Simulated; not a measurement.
# λ, α²F and ρ(T) of YbP (Fm-3m)

Wanted: the electron–phonon coupling λ, α²F(ω) and the phonon-limited resistivity of YbP (Fm-3m), on meshes from cheap to dear.

Method: DFT PBEsol, scalar-relativistic, plane waves, PAW; PAW set soft_1.

**What experiment says.**

For YbP (stoichiometric single crystal, nuclear part subtracted), “Thermal Properties of Heavy Fermion Compound YbP” (2001, arxiv:cond-mat/0107085) gives, by adiabatic heat pulse calorimetry: Sommerfeld coefficient γ (electronic specific heat coefficient in the antiferromagnetic state) 120 mJ/(mol K²).

Report form: the programs' logs are mostly left out.

### Step 1. Set-up

Symmetry: Fm-3m, No. 225, cubic system. The conventional cell has a = 5.551 Å, b = 5.551 Å, c = 5.551 Å, α = 90.00°, β = 90.00°, γ = 90.00°. Yb has 6 P at 2.78 Å nearest. Nearest to P lie 6 Yb at 2.78 Å. Farther neighbours are not listed.

### Step 2. Relaxation

The structure is brought to rest under this functional.

The input, input.yaml:

```yaml
crystal:
  lattice:
    - [0.0, 2.77575, 2.77575]
    - [2.77575, 0.0, 2.77575]
    - [2.77575, 2.77575, 0.0]
  atoms:
    - { symbol: Yb, position: [0.5, 0.5, 0.5] }
    - { symbol: P, position: [0.0, 0.0, 0.0] }
kpoints:
  mp_grid: { grid: [10, 10, 10] }
hamiltonian:
  xc: pbesol
  pseudopotentials: { kind: paw, paw: { folder: soft_1 }, xc_functional: pbe }
scf:
  occupations: { method: gaussian, width: 0.1 }
output:
  forces: true
  stress: true
  eigenvalues: true
relax:
  adjacent_minimum: "off"
  f_tol: 0.005
  max_steps: 80
  cell: { stress_tol: 0.05 }
```

The run is started by

```sh
> dft run input.yaml --threads 16 --pin off --max-ram 92160MiB --backend cuda --events-out ev --progress --plain --runs-dir out --max-vram 78GiB
```

The job ended after 2.6 s (1 × NVIDIA GB200 with 16 threads of Arm Neoverse V2, shared host; peak memory 1.1 GiB).

Relaxation path:

```
step  energy less that of the first step (eV)  largest force component (eV/Å)  pressure (GPa)  volume (Å³)
   1                                   0.0000                          0.0000           -1.36        42.77
   2                                  -0.0024                          0.0000            0.91        41.44
   3                                  -0.0037                          0.0000           -0.03        41.97
  4*                                  -0.0035                          0.0000           -0.02        41.97
```

Relaxation steps marked * repeat the geometry before them on a plane-wave basis chosen anew for their cell, so energy and pressure can jump there.

Forces are held to the 48 operations that the run works with; a distortion that breaks them can't arise in this run.

```
conventional cell, symmetrised  before  after  change
                         a (Å)   5.551  5.516  -0.6 %
                         b (Å)   5.551  5.516  -0.6 %
                         c (Å)   5.551  5.516  -0.6 %
              volume (Å³/atom)   21.39  20.98  -1.9 %
```

The relaxed structure:

```
Yb P
1.0
     0.00000    2.75821    2.75821
     2.75821    0.00000    2.75821
     2.75821    2.75821    0.00000
Yb P
1 1
Direct
  0.50000 0.50000 0.50000
  0.00000 0.00000 0.00000
```

This step gave:

| Property | Result |
| --- | --- |
| pressure | -0.02291 GPa |
| volume per atom | 20.98 Å³/atom |
| metallic on mesh | yes |
| gap on the k-mesh | 0 eV |

The largest force is now zero by symmetry and the largest stress component 0.023 GPa, small enough for phonons.

### Step 3. Resistivity: q 2×2×2, k 8×8×8, scattering 12×12×12

Phonons, couplings and the Boltzmann equation in one run.

The input, input.yaml:

```yaml
crystal:
  lattice:
    - [0.0, 2.7582068751, 2.7582068751]
    - [2.7582068751, 0.0, 2.7582068751]
    - [2.7582068751, 2.7582068751, 0.0]
  atoms:
    - { symbol: Yb, position: [0.5, 0.5, 0.5] }
    - { symbol: P, position: [0.0, 0.0, 0.0] }
kpoints:
  mp_grid: { grid: [8, 8, 8] }
hamiltonian:
  xc: pbesol
  pseudopotentials: { kind: paw, paw: { folder: soft_1 }, xc_functional: pbe }
scf:
  occupations: { method: methfessel_paxton, width: 0.2 }
output:
  eigenvalues: true
phonons:
  method: dfpt
  qmesh: [2, 2, 2]
  temperatures: { t_max: 1000, t_step: 50 }
  qpath:
    path:
      - [[0.0, 0.0, 0.0], [0.5, 0.0, 0.5], [0.625, 0.25, 0.625]]
      - [[0.375, 0.375, 0.75], [0.0, 0.0, 0.0], [0.5, 0.5, 0.5], [0.5, 0.25, 0.75], [0.5, 0.0, 0.5]]
    npoints: 6
  electrical_resistivity:
    mesh: [12, 12, 12]
    temperatures: [20.0, 50.0, 80.0, 100.0, 150.0, 200.0, 273.0, 300.0, 400.0, 500.0, 600.0, 800.0]
  superconductivity: { mesh: [12, 12, 12] }
```

It took 31 s on 1 × NVIDIA GB200 with 16 threads; peak memory 2.9 GiB; 4.6 min of CPU time.

Numbers from this step:

| Property | Result |
| --- | --- |
| zero point energy | 0.06372 eV/cell |
| share of imaginary modes in the plain interpolation between solved wavevectors | 0 |
| highest frequency, solved or plainly interpolated | 268.9 cm⁻¹ |
| Debye temperature (second moment) | 350 K |
| resistivity at 300 K | 9.647 μΩ cm |
| coupling constant λ | 0.1449 |
| density of states at the Fermi level | 1.608 states/eV a spin and cell |
| log mean phonon energy ħω_log | 20.25 meV |
| transport coupling constant λ_tr | 0.1715, 0.1715, 0.1715 (xx, yy, zz) |
| Drude plasma energy | 4.222, 4.222, 4.222 eV (xx, yy, zz) |
| resistivity times mean free path | 8.606, 8.606, 8.606 × 10⁻¹⁶ Ω m² (xx, yy, zz) |
| second-moment phonon energy ħω₂ | 24.97 meV |
| coupling λ by branch | 0.0217, 0.0185, 0.0166, 0.0379, 0.0281, 0.0221 (branches by rank of frequency) |

Some points of the scattering mesh along the symmetry lines, up to three branches each (those of largest λ), at most 39 rows; the frequencies are those of the scattering step, which can differ from the solved and plainly interpolated ones; single rows converge slowly. Mode couplings:

```
    q1      q2      q3  branch  ħω (meV)     λ_q  half width (meV)
0.1667       0  0.1667       1      4.86  0.0414           0.00495
0.1667       0  0.1667       2      4.86  0.0414           0.00495
0.1667       0  0.1667       4     30.34   0.061             0.284
0.4167       0  0.4167       1      9.04  0.0525            0.0217
0.4167       0  0.4167       2      9.04  0.0525            0.0217
0.4167       0  0.4167       4     31.49  0.0347             0.174
0.5833  0.1667  0.5833       2      11.2  0.0403            0.0255
0.5833  0.1667  0.5833       4     31.06   0.034             0.166
0.5833  0.1667  0.5833       5     31.37  0.0368             0.183
  0.25    0.25    0.25       4     30.15  0.0251             0.115
  0.25    0.25    0.25       5     30.15  0.0251             0.115
  0.25    0.25    0.25       6     31.11  0.0281             0.137
0.4167  0.4167  0.4167       4     29.13   0.013            0.0556
0.4167  0.4167  0.4167       5     29.13   0.013            0.0556
0.4167  0.4167  0.4167       6     30.97  0.0285             0.138
   0.5  0.4167  0.5833       3     15.58  0.0188            0.0231
   0.5  0.4167  0.5833       4     29.23  0.0291             0.125
   0.5  0.4167  0.5833       6     31.21  0.0277             0.136
   0.5  0.1667  0.6667       1     10.51   0.037            0.0206
   0.5  0.1667  0.6667       3     12.86  0.0276             0.023
   0.5  0.1667  0.6667       4     30.21  0.0533             0.245
   0.5       0     0.5       1      9.32  0.0493            0.0216
   0.5       0     0.5       2      9.32  0.0493            0.0216
   0.5       0     0.5       4     31.57  0.0306             0.154
```

By its own test the run is not converged in the mesh. λ = 0.145 and 9.65 μΩ cm at 300 K. The run's own test puts 18 % between its two finest meshes on the component of the resistivity at 300 K that moves most, so it is not converged. By the run's own test λ moves by 20 % between its two finest scattering meshes.

### Step 4. Resistivity: q 3×3×3, k 9×9×9, scattering 12×12×12

The next rung changes the q mesh, which sets the reach of the force constants and couplings; the k mesh of the density and its response.

input.yaml: that of step 3 with these lines changed.

```diff
@@ -9,3 +9,3 @@
 kpoints:
-  mp_grid: { grid: [8, 8, 8] }
+  mp_grid: { grid: [9, 9, 9] }
 hamiltonian:
@@ -19,3 +19,3 @@
   method: dfpt
-  qmesh: [2, 2, 2]
+  qmesh: [3, 3, 3]
   temperatures: { t_max: 1000, t_step: 50 }
```

Elapsed: 35 s, on 1 × NVIDIA GB200 with 16 threads; peak memory 2.9 GiB; 5 min of CPU time.

Numbers from this step:

```yaml
zero_point_energy: 0.06336 eV/cell
highest_frequency_solved_or_plainly_interpolated: 270 cm⁻¹
debye_temperature_second_moment: 348 K
resistivity_at_300_k: 9.587 μΩ cm
coupling_constant_lambda: 0.1448
log_mean_phonon_energy_omega_log: 20.29 meV
transport_coupling_constant_lambda_tr: 0.171, 0.171, 0.171 (xx, yy, zz)
drude_plasma_energy: 4.223, 4.223, 4.223 eV (xx, yy, zz)
second_moment_phonon_energy_omega: 24.90 meV
coupling_lambda_by_branch: 0.0219, 0.0181, 0.0151, 0.0395, 0.0286, 0.0216 (branches by rank of frequency)
```

By its own test the run is not converged in the mesh. λ = 0.145 and 9.59 μΩ cm at 300 K, against 0.145 and 9.65 in the run with q 2×2×2, k 8×8×8, scattering 12×12×12 (-0.1 % and -0.6 %). By the run's own test λ moves by 20 % between its two finest scattering meshes.

### Step 5. Electron–phonon run: q 4×4×4, k 12×12×12, scattering 16×16×16

The next rung changes the q mesh, which sets the reach of the force constants and couplings; the k mesh of the density and its response; the scattering mesh, which samples the Fermi surface.

input.yaml, the sections that differ from step 4:

```yaml
kpoints:
  mp_grid: { grid: [12, 12, 12] }
phonons:
  method: dfpt
  qmesh: [4, 4, 4]
  temperatures: { t_max: 1000, t_step: 50 }
  qpath:
    path:
      - [[0.0, 0.0, 0.0], [0.5, 0.0, 0.5], [0.625, 0.25, 0.625]]
      - [[0.375, 0.375, 0.75], [0.0, 0.0, 0.0], [0.5, 0.5, 0.5], [0.5, 0.25, 0.75], [0.5, 0.0, 0.5]]
    npoints: 6
  electrical_resistivity:
    mesh: [16, 16, 16]
    temperatures: [20.0, 50.0, 80.0, 100.0, 150.0, 200.0, 273.0, 300.0, 400.0, 500.0, 600.0, 800.0]
  superconductivity: { mesh: [16, 16, 16] }
# crystal, hamiltonian, scf, output: as in step 4
```

Elapsed: 61 s, on 1 × NVIDIA GB200 with 16 threads; peak memory 6.9 GiB.

This step gave:

* zero point energy: 0.06321 eV/cell
* highest frequency, solved or plainly interpolated: 269.1 cm⁻¹
* Debye temperature (second moment): 347 K
* resistivity at 300 K: 9.545 μΩ cm
* coupling constant λ: 0.1501
* density of states at the Fermi level: 1.605 states/eV a spin and cell
* log mean phonon energy ħω_log: 19.87 meV
* transport coupling constant λ_tr: 0.1764, 0.1764, 0.1764 (xx, yy, zz)
* Drude plasma energy: 4.252, 4.252, 4.252 eV (xx, yy, zz)
* resistivity times mean free path: 8.49, 8.49, 8.49 × 10⁻¹⁶ Ω m² (xx, yy, zz)
* second-moment phonon energy ħω₂: 24.74 meV
* coupling λ by branch: 0.0233, 0.0187, 0.015, 0.0424, 0.029, 0.0217 (branches by rank of frequency)

By its own test the run is not converged in the mesh. λ = 0.150 and 9.54 μΩ cm at 300 K, against 0.145 and 9.59 in the run with q 3×3×3, k 9×9×9, scattering 12×12×12 (+3.7 % and -0.4 %). By the run's own test λ moves by 24 % between its two finest scattering meshes.

### Step 6. Electron–phonon run: q 4×4×4, k 16×16×16, scattering 24×24×24

The next rung changes the k mesh of the density and its response; the scattering mesh, which samples the Fermi surface.

input.yaml: that of step 5 with these lines changed.

```diff
@@ -9,3 +9,3 @@
 kpoints:
-  mp_grid: { grid: [12, 12, 12] }
+  mp_grid: { grid: [16, 16, 16] }
 hamiltonian:
@@ -27,4 +27,4 @@
   electrical_resistivity:
-    mesh: [16, 16, 16]
+    mesh: [24, 24, 24]
     temperatures: [20.0, 50.0, 80.0, 100.0, 150.0, 200.0, 273.0, 300.0, 400.0, 500.0, 600.0, 800.0]
-  superconductivity: { mesh: [16, 16, 16] }
+  superconductivity: { mesh: [24, 24, 24] }
```

It took 2.2 min on 1 × NVIDIA GB200 with 16 threads; peak memory 40 GiB.

Numbers from this step:

```yaml
zero_point_energy: 0.06322 eV/cell
resistivity_at_300_k: 9.363 μΩ cm
coupling_constant_lambda: 0.1477
density_of_states_at_the_fermi_level: 1.612 states/eV a spin and cell
log_mean_phonon_energy_omega_log: 19.79 meV
transport_coupling_constant_lambda_tr: 0.167, 0.167, 0.167 (xx, yy, zz)
drude_plasma_energy: 4.226, 4.226, 4.226 eV (xx, yy, zz)
resistivity_times_mean_free_path: 8.418, 8.418, 8.418 × 10⁻¹⁶ Ω m² (xx, yy, zz)
second_moment_phonon_energy_omega: 24.68 meV
coupling_lambda_by_branch: 0.0233, 0.0184, 0.015, 0.0415, 0.0284, 0.0213 (branches by rank of frequency)
```

By its own test the run is not converged in the mesh. λ = 0.148 and 9.36 μΩ cm at 300 K, against 0.150 and 9.54 in the run with q 4×4×4, k 12×12×12, scattering 16×16×16 (-1.6 % and -1.9 %).

### Step 7. The ladder

Times are for 1 × NVIDIA GB200 with 16 threads of Arm Neoverse V2, shared host. Results by setting:

```
no.                                       run  resistivity at 300 K (μΩ cm)  coupling constant λ  log mean phonon energy ħω_log (meV)     time  memory (GiB)
  1     q 2×2×2, k 8×8×8, scattering 12×12×12                         9.647               0.1449                                20.25     31 s           2.9
  2     q 3×3×3, k 9×9×9, scattering 12×12×12                         9.587               0.1448                                20.29     35 s           2.9
  3  q 4×4×4, k 12×12×12, scattering 16×16×16                         9.545               0.1501                                19.87     61 s           6.9
  4  q 4×4×4, k 16×16×16, scattering 24×24×24                         9.363               0.1477                                19.79  2.2 min            40
```

[end of part 1 of 2]

[Logs are printed without paths, hosts, clocks, repeated set-up lines and the standing remarks that a program may print on its own settings, such as how far it seeks lower states.]

[Hosts, paths, dates, database ids (printed as entryN), source tags and the programs' standing remarks are cut or masked in the printed files.]
